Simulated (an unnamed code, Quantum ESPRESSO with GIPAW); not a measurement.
## Shieldings and field gradients in BaYF5

What would the 19F NMR spectrum of BaYF5 look like, and which site gives which line?

Main program and level: Quantum ESPRESSO with GIPAW 8.0dev (patched build); DFT, PBE, plane-wave PAW (pslibrary 1.0.0 recipes), scalar-relativistic, GIPAW; a patched development version of the program.

### 1. Set-up

It takes space group P4/mmm (No. 123, tetragonal). The conventional cell has a = 3.907 Å, b = 3.907 Å, c = 6.764 Å, α = 90.00°, β = 90.00°, γ = 90.00°. Nearest to Ba lie 12 F at 2.76 to 2.89 Å. Y has 8 F at 2.32 Å nearest. F has 4 Ba at 2.76 Å nearest. Nearest to F lie 2 Y at 2.32 Å and 2 Ba at 2.89 Å. Farther neighbours and most contacts between anions are not listed.

The cell is a computed entry of the Materials Project; it need not be the form that is stable at ambient conditions.

This structure had its atoms relaxed beforehand (DFT, PBE, plane-wave PAW, default files (PAW set soft_2), scalar-relativistic, the unnamed code), starting from the database entry, since shieldings follow bond lengths closely.

### 2. Ground state

The shielding is a linear response of the occupied states, which this run provides. It is converged far beyond what an energy needs, since the response uses the wavefunctions themselves. No empty states are asked for: the response is solved without them. The mesh has a spacing of 0.47 Å⁻¹ at most. The PAW files were made with ld1.x from the pslibrary 1.0.0 recipes, with GIPAW reconstruction switched on.

The input, scf.in:

```
&control
  calculation = 'scf'
  prefix = 'x'
  outdir = './tmp/'
  pseudo_dir = './'
/
&system
  ibrav = 0
  nat = 7
  ntyp = 3
  ecutwfc = 55
  ecutrho = 330
  nbnd = 28
/
&electrons
  conv_thr = 1.0d-10
  mixing_beta = 0.7
  electron_maxstep = 100
/
ATOMIC_SPECIES
  Ba 137.327 Ba.pbe-spn-kjpaw_psl.1.0.0-gipaw.UPF
  Y 88.906 Y.pbe-spn-kjpaw_psl.1.0.0-gipaw.UPF
  F 18.998 F.pbe-n-kjpaw_psl.1.0.0-gipaw.UPF
CELL_PARAMETERS angstrom
  3.90673800 0.00000000 0.00000000
  0.00000000 3.90673800 0.00000000
  0.00000000 0.00000000 6.76397700
ATOMIC_POSITIONS crystal
  Ba 0.50000000 0.50000000 0.50000000
  Y 0.00000000 -0.00000000 0.00000000
  F 0.00000000 -0.00000000 0.50000000
  F -0.00000000 0.50000000 0.18477297
  F -0.00000000 0.50000000 0.81522703
  F 0.50000000 -0.00000000 0.18477297
  F 0.50000000 -0.00000000 0.81522703
K_POINTS automatic
  4 4 2 1 1 1
```

Run with:

```sh
mpirun -np 4 pw.x -nk 4 -in scf.in > scf.out
```

What it wrote:

```text
[...]
as large as its charge; the limit is 4.5
     Functions over the limit replaced by smooth ones with the moment of the charge, as mend_augmentation asks: 4
     This moves results (see INPUT_PW). Waves and levels in the save fit builds from 8.0dev_s219 on
     using ibrav=0 with symmetry is DISCOURAGED, use correct ibrav instead

     suboptimal parallelization: some nodes have no k-points

     bravais-lattice index     =            0
     lattice parameter (alat)  =       7.3827  a.u.
     unit-cell volume          =     696.6703 (a.u.)^3
     number of atoms/cell      =            7
     number of atomic types    =            3
     number of electrons       =        56.00
     number of Kohn-Sham states=           28
     kinetic-energy cutoff     =      55.0000  Ry
     charge density cutoff     =     330.0000  Ry
     scf convergence threshold =      1.0E-10
     mixing beta               =       0.7000
     number of iterations used =            8  plain     mixing
     Exchange-correlation= SLA-PW-PBX-PBC
                           (   1   4   3   4   0   0   0)
[...]
Ba               10.00   137.32700     Ba( 1.00)
     Y                11.00    88.90600     Y ( 1.00)
     F                 7.00    18.99800     F ( 1.00)

     16 Sym. Ops., with inversion, found
[...]
number of k points=     3
[...]
Dense  grid:    70561 G-vectors     FFT dimensions: (  45,  45,  75)

     Smooth grid:    38313 G-vectors     FFT dimensions: (  36,  36,  64)

     Check: negative core charge=   -0.000003

     Initial potential from superposition of free atoms

     starting charge      55.9789, renormalised to      56.0000
     Starting wfcs are   38 randomized atomic wfcs

     Self-consistent Calculation

     iteration #  1     ecut=    55.00 Ry     beta= 0.70
     Davidson diagonalization with overlap
     ethr =  1.00E-02,  avg # of iterations =  1.0

     total energy              =   -1016.36392991 Ry
     estimated scf accuracy    <       1.00857280 Ry

     iteration #  2     ecut=    55.00 Ry     beta= 0.70
     Davidson diagonalization with overlap
     ethr =  1.80E-03,  avg # of iterations =  4.7

     total energy              =   -1016.62728943 Ry
     estimated scf accuracy    <       1.24267287 Ry

     iteration #  3     ecut=    55.00 Ry     beta= 0.70
     Davidson diagonalization with overlap
     ethr =  1.80E-03,  avg # of iterations =  2.0

     total energy              =   -1016.85439171 Ry
     estimated scf accuracy    <       0.01017636 Ry

[...]
total energy              =   -1016.86869145 Ry
[...]
iteration # 13     ecut=    55.00 Ry     beta= 0.70
     Davidson diagonalization with overlap
     ethr =  1.21E-11,  avg # of iterations =  3.0

     total energy              =   -1016.86869145 Ry
     estimated scf accuracy    <          4.3E-10 Ry

     iteration # 14     ecut=    55.00 Ry     beta= 0.70
     Davidson diagonalization with overlap
     ethr =  7.74E-13,  avg # of iterations =  3.3

     End of self-consistent calculation
     [one-electron energies left out]

!    total energy              =   -1016.86869145 Ry
     total all-electron energy =    -24042.148534 Ry
     estimated scf accuracy    <          1.8E-11 Ry

     The total energy is the sum of the following terms:
     one-electron contribution =    -122.75227621 Ry
     hartree contribution      =      98.55260393 Ry
     xc contribution           =     -86.53305197 Ry
     ewald contribution        =    -274.34206564 Ry
     one-center paw contrib.   =    -631.79390155 Ry

     convergence has been achieved in  14 iterations
[...]
JOB DONE.
```

Wall time 17 s (4 MPI ranks of Arm Neoverse V1, shared host); peak memory 0.68 GiB; 67 s of CPU time.

It converged in 14 cycles to an estimated accuracy of 2e-11 Ry, on 3 irreducible k-points.

### 3. Magnetic response

The job finds the current that a weak uniform field induces (applied as a long wave, q_gipaw) and the field that this current makes at each nucleus. On atoms with p or d valence electrons much of the paramagnetic part arises close to the nucleus, where the PAW partial waves rebuild the true states. pawproj makes the reconstruction use the PAW data sets' own projectors.

The input, nmr.in:

```
&inputgipaw
  job = 'nmr'
  prefix = 'x'
  tmp_dir = './tmp/'
  restart_mode = 'from_scratch'
  verbosity = 'low'
  q_gipaw = 0.01
  spline_ps = .true.
  conv_threshold = 1.0d-14
  use_nmr_macroscopic_shape = .true.
  pawproj(1) = .true.
  pawproj(2) = .true.
  pawproj(3) = .true.
/
```

Run with:

```sh
mpirun -np 4 gipaw.x -in nmr.in > nmr.out
```

What it wrote:

```text
[banner, memory and clock lines left out]
[a note of our patched build left out]

     Parallelizing q-star over 1 images

     IMPORTANT: XC functional enforced from input :
     Exchange-correlation= PBE
                           (   1   4   3   4   0   0   0)
     Any further DFT definition will be discarded
     Please, verify this is what you really want

     In Ba.pbe-spn-kjpaw_psl.1.0.0-gipaw.UPF the largest augmentation function (projectors 4 and 5, L = 2) is 15.9 times
     as large as its charge; the limit is 4.5
     Functions over the limit replaced by smooth ones with the moment of the charge, as in the saved run: 4

     Check: negative core charge=   -0.000003
[...]
projs nearly linearly dependent: l=0  n1,n2= 1, 2  s=  0.99046270
[...]
projs nearly linearly dependent: l=0  n1,n2= 1, 2  s=  0.99281436
[...]
alpha_pv=     78.8655 eV

     spline_ps is .false., expect some extrapolation errors

     q-space interpolation up to    66.00 Rydberg

     GIPAW job: nmr
     NMR macroscopic correction: yes
             0.6667          0.0000          0.0000
             0.0000          0.6667          0.0000
             0.0000          0.0000          0.6667
[...]
Computing the magnetic susceptibility     isolve=0    ethr=  0.1000E-13
     Starting from scratch
     k-point #    1 of     3      pool #  1    cpu time:       1.5
[...]
End of magnetic susceptibility calculation

     f-sum rule (1st term):
           -53.8282          0.0000          0.0000
             0.0000        -53.8282          0.0000
             0.0000          0.0000        -53.8079

     f-sum rule (2nd term):
            -1.6284          0.0000          0.0000
             0.0000         -1.6284          0.0000
             0.0000          0.0000         -1.6379

     f-sum rule (should be   -55.4415):
           -55.4566          0.0000          0.0000
             0.0000        -55.4566          0.0000
             0.0000          0.0000        -55.4458

[... susceptibilities left out ...]
     Contributions to the NMR chemical shifts: -------------------------------

     Macroscopic shape contribution in ppm:                    8.93
             9.0247         -0.0000         -0.0000
            -0.0000          9.0247         -0.0000
            -0.0000         -0.0000          8.7339

     Core contribution in ppm:

     Atom  1  Ba  pos: (  0.500000  0.500000  0.865681)  core sigma:        6129.78
     Atom  2  Y   pos: (  0.000000  0.000000  0.000000)  core sigma:        3554.39
     Atom  3  F   pos: (  0.000000  0.000000  0.865681)  core sigma:         306.42
     Atom  4  F   pos: (  0.000000  0.500000  0.319909)  core sigma:         306.42
     Atom  5  F   pos: (  0.000000  0.500000  1.411453)  core sigma:         306.42
     Atom  6  F   pos: (  0.500000  0.000000  0.319909)  core sigma:         306.42
     Atom  7  F   pos: (  0.500000  0.000000  1.411453)  core sigma:         306.42

     Bare contribution in ppm:

     Atom  1  Ba  pos: (  0.500000  0.500000  0.865681)  bare sigma:         107.80
[...]
Atom  2  Y   pos: (  0.000000  0.000000  0.000000)  bare sigma:          81.31
[...]
Atom  3  F   pos: (  0.000000  0.000000  0.865681)  bare sigma:          62.31
[...]
Atom  4  F   pos: (  0.000000  0.500000  0.319909)  bare sigma:          63.66
[...]
Atom  5  F   pos: (  0.000000  0.500000  1.411453)  bare sigma:          63.66
[...]
Atom  6  F   pos: (  0.500000  0.000000  0.319909)  bare sigma:          63.66
[...]
Atom  7  F   pos: (  0.500000  0.000000  1.411453)  bare sigma:          63.66
[...]
Diamagnetic contribution in ppm:

     Atom  1  Ba  pos: (  0.500000  0.500000  0.865681)  dia sigma:         -38.67
[...]
Atom  2  Y   pos: (  0.000000  0.000000  0.000000)  dia sigma:         -28.68
[...]
Atom  3  F   pos: (  0.000000  0.000000  0.865681)  dia sigma:          42.85
[...]
Atom  4  F   pos: (  0.000000  0.500000  0.319909)  dia sigma:          43.05
[...]
Atom  5  F   pos: (  0.000000  0.500000  1.411453)  dia sigma:          43.05
[...]
Atom  6  F   pos: (  0.500000  0.000000  0.319909)  dia sigma:          43.05
[...]
Atom  7  F   pos: (  0.500000  0.000000  1.411453)  dia sigma:          43.05
[...]
Paramagnetic contribution in ppm:

     Atom  1  Ba  pos: (  0.500000  0.500000  0.865681)  para sigma:       -3226.90
[...]
Atom  2  Y   pos: (  0.000000  0.000000  0.000000)  para sigma:       -1811.39
[...]
Atom  3  F   pos: (  0.000000  0.000000  0.865681)  para sigma:          51.57
[...]
Atom  4  F   pos: (  0.000000  0.500000  0.319909)  para sigma:          54.26
[...]
Atom  5  F   pos: (  0.000000  0.500000  1.411453)  para sigma:          54.26
[...]
Atom  6  F   pos: (  0.500000  0.000000  0.319909)  para sigma:          54.26
[...]
Atom  7  F   pos: (  0.500000  0.000000  1.411453)  para sigma:          54.26
[...]
Paramagnetic US occ-occ contribution in ppm:

     Atom  1  Ba  pos: (  0.500000  0.500000  0.865681)  para_oo sigma:          -8.99
[...]
Atom  2  Y   pos: (  0.000000  0.000000  0.000000)  para_oo sigma:          -9.52
[...]
Atom  3  F   pos: (  0.000000  0.000000  0.865681)  para_oo sigma:           1.02
[...]
Atom  4  F   pos: (  0.000000  0.500000  0.319909)  para_oo sigma:           0.42
[...]
Atom  5  F   pos: (  0.000000  0.500000  1.411453)  para_oo sigma:           0.42
[...]
Atom  6  F   pos: (  0.500000  0.000000  0.319909)  para_oo sigma:           0.42
[...]
Atom  7  F   pos: (  0.500000  0.000000  1.411453)  para_oo sigma:           0.42
[...]
Paramagnetic US L_R Q_R contribution in ppm:

     Atom  1  Ba  pos: (  0.500000  0.500000  0.865681)  para_lq sigma:        2395.20
[...]
Atom  2  Y   pos: (  0.000000  0.000000  0.000000)  para_lq sigma:         911.41
[...]
Atom  3  F   pos: (  0.000000  0.000000  0.865681)  para_lq sigma:        -312.52
[...]
Atom  4  F   pos: (  0.000000  0.500000  0.319909)  para_lq sigma:        -307.67
[...]
Atom  5  F   pos: (  0.000000  0.500000  1.411453)  para_lq sigma:        -307.67
[...]
Atom  6  F   pos: (  0.500000  0.000000  0.319909)  para_lq sigma:        -307.67
[...]
Atom  7  F   pos: (  0.500000  0.000000  1.411453)  para_lq sigma:        -307.67
[...]
Total NMR chemical shifts in ppm: ---------------------------------------
     (adopting the Simpson convention for anisotropy and asymmetry)-----------

     Atom  1  Ba  pos: (  0.500000  0.500000  0.865681)  Total sigma:        5367.16
          5423.2237          0.0000         -0.0000
            -0.0000       5423.2237         -0.0000
            -0.0000          0.0000       5255.0186

     Ba      1    anisotropy:   -168.21    eta:    0.0000
[...]
Atom  2  Y   pos: (  0.000000  0.000000  0.000000)  Total sigma:        2706.46
          2742.7703         -0.0000          0.0000
             0.0000       2742.7703         -0.0000
             0.0000          0.0000       2633.8266

     Y       2    anisotropy:   -108.94    eta:    0.0000
[...]
Atom  3  F   pos: (  0.000000  0.000000  0.865681)  Total sigma:         160.57
           217.1977          0.0000         -0.0000
             0.0000        217.1977         -0.0000
            -0.0000          0.0000         47.3250

     F       3    anisotropy:   -169.87    eta:    0.0000
[...]
Atom  4  F   pos: (  0.000000  0.500000  0.319909)  Total sigma:         169.07
           132.5908         -0.0000          0.0000
             0.0000        206.8494          0.0000
             0.0000          0.0000        167.7624

     F       4    anisotropy:     56.67    eta:    0.9309
[...]
Atom  5  F   pos: (  0.000000  0.500000  1.411453)  Total sigma:         169.07
[... its tensor is left out ...]
     Atom  6  F   pos: (  0.500000  0.000000  0.319909)  Total sigma:         169.07
[... its tensor is left out ...]
     Atom  7  F   pos: (  0.500000  0.000000  1.411453)  Total sigma:         169.07
[... its tensor is left out ...]
```

Run time: 65 s. Hardware: 4 MPI ranks; peak memory 0.46 GiB.

The f-sum rule is met to 0.015 of 55.4 (0.03 %). Converged shieldings require that this miss be small, but a small miss does not prove them. This build smooths some augmentation functions of the files as it reads them, which, it says, moves results; by how much was not measured here.

From the symmetric part of each tensor, with principal values σ11 ≤ σ22 ≤ σ33: σ_iso is their mean, the span is σ33 − σ11 and the skew 3(σ_iso − σ22)/span. (gipaw.x prints an anisotropy in another convention.)

```csv
site,atom no.,atoms in cell,σ_iso (ppm),span (ppm),skew
Ba,1,1,5358,168,-1.00
Y,2,1,2697.5,108.6,-1.00
F(1),3,1,151.6,169.6,-1.00
F(2),4,4,160.1,74.3,0.04
```

The printed totals hold a macroscopic shape term of 8.9 ppm, which is taken off the shieldings here and below (some reference lines add a sphere's term back, as they say). It is the term of a spherical sample, from the valence susceptibility, a rough estimate, since the susceptibility converges slowly and lacks part of the PAW terms. Differences within the crystal don't depend on it, but shieldings of different compounds can't be compared to better than a few ppm without it.

An axis of order three or more runs through Ba, Y and F(1), so two principal values coincide and the skew is ±1. In this run the largest span is that of F(1) (site symmetry 4/mmm), with principal values 38.6, 208.2 and 208.2 ppm.

How the isotropic values are made up (ppm). The core part is that of the free atom's core; bare is the current of the smooth valence states; the last two are what the PAW spheres add to the diamagnetic and the paramagnetic current:

```csv
site,core,bare,"reconstruction, dia","reconstruction, para"
Ba,6129.8,107.8,-38.7,-840.7
Y,3554.4,81.3,-28.7,-909.5
F(1),306.4,62.3,42.8,-259.9
F(2),306.4,63.7,43.1,-253.0
```

[end of part 1 of 2]

[Banner, clock, file and message-heading lines were taken out of the pw.x and gipaw.x logs.]

[Logs are printed without paths, hosts, clocks, repeated set-up lines and the standing remarks that a program may print on its own settings, such as how far it seeks lower states.]

[Hosts, paths, dates, database ids (printed as entryN), source tags and the programs' standing remarks are cut or masked in the printed files.]

[Where no reference line passes its bar on scatter, no shift is given, so a measured shift of this compound may stand uncompared.]
